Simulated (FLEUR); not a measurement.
# NaFeO2: parallel and opposed starts, part 3 of 3

A self-consistent run ends on one state, which hangs on the start. Several orders of NaFeO2 are started in FLEUR and their energies compared.

FLEUR MaX-R8.1; PBE with U = 4.5 eV on Fe d; all-electron FLAPW, Dirac cores, scalar-relativistic bands.

So far, largest spin moment in the muffin-tin sphere (μB): step 2 (order 1, typed as ferro +) 4.27; step 3 (order 2, typed as antiferro q=(1/2,1/2,1/2) +-) 4.26; step 4 (order 3, typed as antiferro q=(0,1/2,1/2) +-) 4.23.

## 5. Run 4 (antiferro q=(0,0,1/2) +-)

An opposed order shows whether neighbours prefer unlike signs.

The cell is doubled to 8 atoms to hold this order. The mesh is halved along the doubled vector, so that both cells sample the same points. The k list default-1 (kpts.xml, not shown) is a Γ-centred 10×10×5 mesh.

The input, inp.xml:

```
<?xml version="1.0" encoding="UTF-8" standalone="no"?>
<fleurInput fleurInputVersion="0.39">
   <comment>
      NaFeO2
   </comment>
   <calculationSetup>
      <cutoffs Kmax="4.38" Gmax="13.1" GmaxXC="13.1" numbands="0"/>
      <scfLoop itmax="120" minDistance="0.0001" maxIterBroyd="15" imix="Anderson" alpha="0.05" precondParam="0.0" spinf="2.0" sdNocoIR="T"/>
      <coreElectrons ctail="T" frcor="F" kcrel="0" coretail_lmax="0"/>
      <xcFunctional name="pbe" relativisticCorrections="F"/>
      <magnetism jspins="2"/>
      <soc l_soc="F" theta="0.0" phi="0.0" spav="F"/>
      <expertModes spex="0" secvar="F"/>
      <geometryOptimization l_f="F" forcealpha="1.0" forcemix="BFGS" epsdisp="0.00001" epsforce="0.00001"/>
      <ldaU l_linMix="F" mixParam="0.05" spinf="1.0"/>
   </calculationSetup>
   <cell>
      <bzIntegration valenceElectrons="74.0" mode="hist" fermiSmearingEnergy="0.00183747">
         <kPointListSelection listName="default-1"/>
         <xi:include xmlns:xi="http://www.w3.org/2001/XInclude" href="kpts.xml"> </xi:include>
      </bzIntegration>
      <xi:include xmlns:xi="http://www.w3.org/2001/XInclude" href="sym.xml"> </xi:include>
      <bulkLattice scale="1.0">
         <bravaisMatrix>
            <row-1>    2.8516023809952529     1.6463734022133039    10.0855717271345586</row-1>
            <row-2>   -2.8516023809952529     1.6463734022133039    10.0855717271345586</row-2>
            <row-3>    0.0000000000000000    -6.5854936088532154    20.1711434542691173</row-3>
         </bravaisMatrix>
      </bulkLattice>
   </cell>
   <atomSpecies>
      <species name="Sodium (Na)" element="Na" atomicNumber="11">
         <mtSphere radius="2.8" gridPoints="925" logIncrement="0.012"/>
         <atomicCutoffs lmax="10" lnonsphr="8"/>
         <electronConfig flipSpins="F">
            <coreConfig>(1s1/2)</coreConfig>
            <valenceConfig>(2s1/2) (2p1/2) (2p3/2) (3s1/2)</valenceConfig>
            <stateOccupation state="(3s1/2)" spinUp="0.500000" spinDown="0.500000"/>
         </electronConfig>
         <energyParameters s="3" p="3" d="3" f="4"/>
         <lo type="SCLO" l="0" n="2" eDeriv="0"/>
         <lo type="SCLO" l="1" n="2" eDeriv="0"/>
      </species>
      <species name="Iron (Fe) 4.000" element="Fe" atomicNumber="26">
         <mtSphere radius="2.42" gridPoints="801" logIncrement="0.015"/>
         <atomicCutoffs lmax="10" lnonsphr="8"/>
         <electronConfig flipSpins="F">
            <coreConfig>(1s1/2) (2s1/2) (2p1/2) (2p3/2)</coreConfig>
            <valenceConfig>(3s1/2) (3p1/2) (3p3/2) (4s1/2) (3d3/2) (3d5/2)</valenceConfig>
            <stateOccupation state="(3d3/2)" spinUp="2.0" spinDown="0.4"/>
            <stateOccupation state="(3d5/2)" spinUp="3.0" spinDown="0.6"/>
         </electronConfig>
         <energyParameters s="4" p="4" d="3" f="4"/>
         <ldaU l="2" U="4.5" J="0.0" l_amf="F"/>
         <lo type="SCLO" l="0" n="3" eDeriv="0"/>
         <lo type="SCLO" l="1" n="3" eDeriv="0"/>
      </species>
      <species name="Iron (Fe) -4.000" element="Fe" atomicNumber="26">
         <mtSphere radius="2.42" gridPoints="801" logIncrement="0.015"/>
         <atomicCutoffs lmax="10" lnonsphr="8"/>
         <electronConfig flipSpins="F">
            <coreConfig>(1s1/2) (2s1/2) (2p1/2) (2p3/2)</coreConfig>
            <valenceConfig>(3s1/2) (3p1/2) (3p3/2) (4s1/2) (3d3/2) (3d5/2)</valenceConfig>
            <stateOccupation state="(3d3/2)" spinUp="0.4" spinDown="2.0"/>
            <stateOccupation state="(3d5/2)" spinUp="0.6" spinDown="3.0"/>
         </electronConfig>
         <energyParameters s="4" p="4" d="3" f="4"/>
         <ldaU l="2" U="4.5" J="0.0" l_amf="F"/>
         <lo type="SCLO" l="0" n="3" eDeriv="0"/>
         <lo type="SCLO" l="1" n="3" eDeriv="0"/>
      </species>
      <species name="Oxygen (O)" element="O" atomicNumber="8">
         <mtSphere radius="1.37" gridPoints="453" logIncrement="0.023"/>
         <atomicCutoffs lmax="6" lnonsphr="4"/>
         <electronConfig flipSpins="F">
            <coreConfig>(1s1/2)</coreConfig>
            <valenceConfig>(2s1/2) (2p1/2) (2p3/2)</valenceConfig>
            <stateOccupation state="(2p1/2)" spinUp="0.666667" spinDown="0.666667"/>
            <stateOccupation state="(2p3/2)" spinUp="1.333333" spinDown="1.333333"/>
         </electronConfig>
         <energyParameters s="2" p="2" d="3" f="4"/>
      </species>
   </atomSpecies>
   <atomGroups>
      <atomGroup species="Sodium (Na)">
         <relPos label="                   1">.0000000000 .0000000000 -1.000/4.000</relPos>
         <relPos label="                   2">.0000000000 .0000000000 1.000/4.000</relPos>
         <force calculate="T" relaxXYZ="TTT"/>
      </atomGroup>
      <atomGroup species="Iron (Fe) 4.000">
         <relPos label="                   3">1.000/2.000 1.000/2.000 .0000000000</relPos>
         <force calculate="T" relaxXYZ="TTT"/>
      </atomGroup>
      <atomGroup species="Iron (Fe) -4.000">
         <relPos label="                   4">1.000/2.000 1.000/2.000 1.000/2.000</relPos>
         <force calculate="T" relaxXYZ="TTT"/>
      </atomGroup>
      <atomGroup species="Oxygen (O)">
         <relPos label="                   5">-.2348611600 -.2348611600 .1325694200</relPos>
         <relPos label="                   7">.2348611600 .2348611600 -.1325694200</relPos>
         <force calculate="T" relaxXYZ="TTT"/>
      </atomGroup>
      <atomGroup species="Oxygen (O)">
         <relPos label="                   6">-.2348611600 -.2348611600 -.3674305800</relPos>
         <relPos label="                   8">.2348611600 .2348611600 .3674305800</relPos>
         <force calculate="T" relaxXYZ="TTT"/>
      </atomGroup>
   </atomGroups>
   <output dos="F" band="F" slice="F">
      <bandDOS minEnergy="-.5*Htr" maxEnergy="0.5*Htr" sigma="0.015" storeEVData="T"/>
      <plotting iplot="0" polar="F">
         <plot TwoD="T" vec1="  1.0  0.0  0.0" vec2="  0.0  1.0  0.0" vec3="  0.0  0.0  1.0" zero="  0.0  0.0  0.0" file="plot"/>
      </plotting>
      <moessbauerParams electricFieldGradient="F" isomerShift="F" coreHyperfine="F" valenceHyperfine="F"/>
   </output>
</fleurInput>
```

The input, crystal.txt:

```
NaFeO2
&input film=F cartesian=F /
1.50900299460  0.87122328510  5.33705471700
-1.50900299460  0.87122328510  5.33705471700
0.00000000000  -3.48489314040  10.67410943400
1.8897261246
1.0 1.0 1.0

8
11 0.00000000000  0.00000000000  0.00000000000
11 0.00000000000  0.00000000000  0.50000000000
26 0.50000000000  0.50000000000  0.25000000000 : 4.000
26 0.50000000000  0.50000000000  0.75000000000 : -4.000
8 0.76513884000  0.76513884000  0.38256942000
8 0.76513884000  0.76513884000  0.88256942000
8 0.23486116000  0.23486116000  0.11743058000
8 0.23486116000  0.23486116000  0.61743058000

&kpt div1=10 div2=10 div3=5 gamma=T /
```

Launch:

```
$ OMP_NUM_THREADS=1 inpgen -f crystal.txt > inpgen.log  # inp.xml is then edited as shown
$ OMP_NUM_THREADS=1 mpirun -n 4 fleur_MPI > fleur.log
```

The program printed:

```text
[banner, memory and clock lines left out]
Welcome to FLEUR        (www.flapw.de)
      MaX-Release 8.1          (www.max-centre.eu)

 ========== k-point set info ==========
 Selected k-point list: default-1
 k-point list type: mesh
 0 x 0 x 0
 Number of k points: 144

 [... set-up left out ...]
 no density matrix found ... skipping LDA+U
 Reset of history
 Iteration:     1   Distance:      29.70036722 me/bohr^3
 Iteration:     2   Distance:      25.74605084 me/bohr^3
 Iteration:     3   Distance:      21.50364605 me/bohr^3
[...]
[... left out ...]
            <freeEnergy value="-3171.4620849093"/>
            <extrapolationTo0K value="-3171.4620849093"/>
         </totalEnergy>
         [... left out ...]
         <ldaUDensityMatrixConvergence>
            <distance spin="1" distance="0.000006"/>
            <distance spin="2" distance="0.000006"/>
         </ldaUDensityMatrixConvergence>
         <densityConvergence units="me/bohr^3">
            <chargeDensity spin="1" distance="0.0000547412"/>
            <chargeDensity spin="2" distance="0.0000547273"/>
            <overallChargeDensity distance="0.0000894737"/>
            <spinDensity distance="0.0000630697"/>
         </densityConvergence>
      </iteration>
```

Wall time 10 min (4 MPI ranks of Intel Xeon Platinum 8375C at 2.90GHz (Ice Lake), shared host); peak memory 0.84 GiB; 42 min of CPU time.

Read from the output:

```yaml
free_energy: -86299.8798 eV
program_s_band_gap_on_this_mesh_in_a_metal_only_a_level_spacing: 2.003 eV
magnetization: 0 μB
final_state: antiferromagnetic
largest_moment: 4.234 μB
```

It lies 9.24 meV a seeded atom under the first start, and its largest moment is 4.23 μB against 4.27 μB.

## 6. Start 5: no spin polarisation

A spinless run shows what the cell costs with no moments; under a U that can hold a penalty on part-filled orbitals beside the lost exchange.

The k list default-1 (kpts.xml, not shown) is a Γ-centred 10×10×10 mesh.

The input, inp.xml:

```
<?xml version="1.0" encoding="UTF-8" standalone="no"?>
<fleurInput fleurInputVersion="0.39">
   <comment>
      NaFeO2
   </comment>
   <calculationSetup>
      <cutoffs Kmax="4.38" Gmax="13.1" GmaxXC="13.1" numbands="0"/>
      <scfLoop itmax="120" minDistance="0.0001" maxIterBroyd="15" imix="Anderson" alpha="0.05" precondParam="0.0" spinf="2.0" sdNocoIR="T"/>
      <coreElectrons ctail="T" frcor="F" kcrel="0" coretail_lmax="0"/>
      <xcFunctional name="pbe" relativisticCorrections="F"/>
      <magnetism jspins="1"/>
      <soc l_soc="F" theta="0.0" phi="0.0" spav="F"/>
      <expertModes spex="0" secvar="F"/>
      <geometryOptimization l_f="F" forcealpha="1.0" forcemix="BFGS" epsdisp="0.00001" epsforce="0.00001"/>
      <ldaU l_linMix="F" mixParam="0.05" spinf="1.0"/>
   </calculationSetup>
   <cell>
      <bzIntegration valenceElectrons="37.0" mode="hist" fermiSmearingEnergy="0.00183747">
         <kPointListSelection listName="default-1"/>
         <xi:include xmlns:xi="http://www.w3.org/2001/XInclude" href="kpts.xml"> </xi:include>
      </bzIntegration>
      <xi:include xmlns:xi="http://www.w3.org/2001/XInclude" href="sym.xml"> </xi:include>
      <bulkLattice scale="1.0">
         <bravaisMatrix>
            <row-1>    2.8516023809385609     1.6463734022510983    10.0855717271345586</row-1>
            <row-2>   -2.8516023809385609     1.6463734022510983    10.0855717271345586</row-2>
            <row-3>    0.0000000000000000    -3.2927468045021966    10.0855717271345586</row-3>
         </bravaisMatrix>
      </bulkLattice>
   </cell>
   <atomSpecies>
      <species name="Sodium (Na)" element="Na" atomicNumber="11">
         <mtSphere radius="2.8" gridPoints="925" logIncrement="0.012"/>
         <atomicCutoffs lmax="10" lnonsphr="8"/>
         <electronConfig flipSpins="F">
            <coreConfig>(1s1/2)</coreConfig>
            <valenceConfig>(2s1/2) (2p1/2) (2p3/2) (3s1/2)</valenceConfig>
            <stateOccupation state="(3s1/2)" spinUp="0.500000" spinDown="0.500000"/>
         </electronConfig>
         <energyParameters s="3" p="3" d="3" f="4"/>
         <lo type="SCLO" l="0" n="2" eDeriv="0"/>
         <lo type="SCLO" l="1" n="2" eDeriv="0"/>
      </species>
      <species name="Iron (Fe)" element="Fe" atomicNumber="26">
         <mtSphere radius="2.42" gridPoints="801" logIncrement="0.015"/>
         <atomicCutoffs lmax="10" lnonsphr="8"/>
         <electronConfig flipSpins="F">
            <coreConfig>(1s1/2) (2s1/2) (2p1/2) (2p3/2)</coreConfig>
            <valenceConfig>(3s1/2) (3p1/2) (3p3/2) (4s1/2) (3d3/2) (3d5/2)</valenceConfig>
            <stateOccupation state="(3d3/2)" spinUp="1.200000" spinDown="1.200000"/>
            <stateOccupation state="(3d5/2)" spinUp="1.800000" spinDown="1.800000"/>
         </electronConfig>
         <energyParameters s="4" p="4" d="3" f="4"/>
         <ldaU l="2" U="4.5" J="0.0" l_amf="F"/>
         <lo type="SCLO" l="0" n="3" eDeriv="0"/>
         <lo type="SCLO" l="1" n="3" eDeriv="0"/>
      </species>
      <species name="Oxygen (O)" element="O" atomicNumber="8">
         <mtSphere radius="1.37" gridPoints="453" logIncrement="0.023"/>
         <atomicCutoffs lmax="6" lnonsphr="4"/>
         <electronConfig flipSpins="F">
            <coreConfig>(1s1/2)</coreConfig>
            <valenceConfig>(2s1/2) (2p1/2) (2p3/2)</valenceConfig>
            <stateOccupation state="(2p1/2)" spinUp="0.666667" spinDown="0.666667"/>
            <stateOccupation state="(2p3/2)" spinUp="1.333333" spinDown="1.333333"/>
         </electronConfig>
         <energyParameters s="2" p="2" d="3" f="4"/>
      </species>
   </atomSpecies>
   <atomGroups>
      <atomGroup species="Sodium (Na)">
         <relPos label="                   1">.0000000000 .0000000000 .0000000000</relPos>
         <force calculate="T" relaxXYZ="TTT"/>
      </atomGroup>
      <atomGroup species="Iron (Fe)">
         <relPos label="                   2">1.000/2.000 1.000/2.000 1.000/2.000</relPos>
         <force calculate="T" relaxXYZ="TTT"/>
      </atomGroup>
      <atomGroup species="Oxygen (O)">
         <relPos label="                   3">-.2348611600 -.2348611600 -.2348611600</relPos>
         <relPos label="                   4">.2348611600 .2348611600 .2348611600</relPos>
         <force calculate="T" relaxXYZ="TTT"/>
      </atomGroup>
   </atomGroups>
   <output dos="F" band="F" slice="F">
      <bandDOS minEnergy="-.5*Htr" maxEnergy="0.5*Htr" sigma="0.015" storeEVData="T"/>
      <plotting iplot="0" polar="F">
         <plot TwoD="T" vec1="  1.0  0.0  0.0" vec2="  0.0  1.0  0.0" vec3="  0.0  0.0  1.0" zero="  0.0  0.0  0.0" file="plot"/>
      </plotting>
      <moessbauerParams electricFieldGradient="F" isomerShift="F" coreHyperfine="F" valenceHyperfine="F"/>
   </output>
</fleurInput>
```

The input, crystal.txt:

```
NaFeO2
&input film=F cartesian=F /
1.50900299457  0.87122328512  5.33705471700
-1.50900299457  0.87122328512  5.33705471700
0.00000000000  -1.74244657024  5.33705471700
1.8897261246
1.0 1.0 1.0

4
11 0.00000000000  0.00000000000  0.00000000000
26 0.50000000000  0.50000000000  0.50000000000
8 0.76513884000  0.76513884000  0.76513884000
8 0.23486116000  0.23486116000  0.23486116000

&kpt div1=10 div2=10 div3=10 gamma=T /
```

The program printed:

```text
[banner, memory and clock lines left out]
Welcome to FLEUR        (www.flapw.de)
      MaX-Release 8.1          (www.max-centre.eu)

 ========== k-point set info ==========
 Selected k-point list: default-1
 k-point list type: mesh
 10 x 10 x 10
 Number of k points: 116

 [... set-up left out ...]
 no density matrix found ... skipping LDA+U
 Reset of history
 Iteration:     1   Distance:      38.02662445 me/bohr^3
 Iteration:     2   Distance:      39.72054003 me/bohr^3
 Iteration:     3   Distance:      35.65956357 me/bohr^3
[...]
<sumOfEigenvalues value="     -886.8555549033">
               <coreElectrons value="-869.7653111743"/>
               <valenceElectrons value="-17.0902437289"/>
            </sumOfEigenvalues>
         [... left out ...]
            <freeEnergy value="-1585.6352908335"/>
            <extrapolationTo0K value="-1585.6348458133"/>
         </totalEnergy>
         [... left out ...]
         <ldaUDensityMatrixConvergence>
            <distance spin="1" distance="0.000001"/>
         </ldaUDensityMatrixConvergence>
         <densityConvergence units="me/bohr^3">
            <chargeDensity spin="1" distance="0.0000187094"/>
         </densityConvergence>
      </iteration>
```

Wall time 72 s (4 MPI ranks); peak memory 0.31 GiB; 4.8 min of CPU time.

Read from the output:

```
free energy                                                       : -43147.3343 eV
program's band gap on this mesh (in a metal only a level spacing) : 0.004858 eV
final state                                                       : non-magnetic (no spin polarisation)
```

It lies 2596 meV a seeded atom over the first start.

## 7. Ranking

Free energies are divided by the number of seeded atoms, so that cells of unlike size compare. Wavevectors q in the names are fractions of the primitive cell's reciprocal vectors.

Orders:

```
                       start        final state  typed order kept  energy over the lowest (meV a seeded atom)  largest sphere moment (μB)  net moment (μB a primitive cell)  mesh matched  CPU time (s)
                     ferro +      ferromagnetic               yes                                       9.236                       4.266                                 5           yes         383.5
antiferro q=(1/2,1/2,1/2) +-  antiferromagnetic               yes                                       7.307                       4.265                                 0           yes          3955
  antiferro q=(0,1/2,1/2) +-  antiferromagnetic               yes                                       0.864                       4.234                                 0           yes          5201
    antiferro q=(0,0,1/2) +-  antiferromagnetic               yes                                           0                       4.234                                 0           yes          2515
        no spin polarisation       non-magnetic                 -                                        2606                           0                                 0           yes         285.8
```

## 8. What came out

| Item | Value |
| --- | --- |
| lowest state found | antiferromagnetic (typed antiferro q=(0,0,1/2) +-) |
| largest site spin moment | 4.23 μB |
| next finished state | antiferromagnetic, 0.864 meV a seeded atom higher |
| spinless run over the lowest (under a U no clean measure of the moments) | 2606 meV a seeded atom |

The lowest state found is antiferromagnetic, reached from the start antiferro q=(0,0,1/2) +-, with moments up to 4.23 μB. The two lowest states lie so close that the mesh, the functional or spin–orbit coupling could swap them. Under a U a spinless run can be left with part-filled orbitals, which the U penalises, or fall into a low-spin state, so its energy is no clean measure of what the moments gain. Only 5 starts were tried; other patterns of signs, canted and longer-period orders were not.

[Logs and program files are shortened in this print: banners, set-up blocks, solver, clock and traceback lines can be left out without a mark of their own.]

[Logs are printed without paths, hosts, clocks, repeated set-up lines and the standing remarks that a program may print on its own settings, such as how far it seeks lower states.]

[Hosts, paths, dates, database ids (printed as entryN), source tags and the programs' standing remarks are cut or masked in the printed files.]

[Where a cell is said to come from a database of computed structures, the database is the Materials Project.]
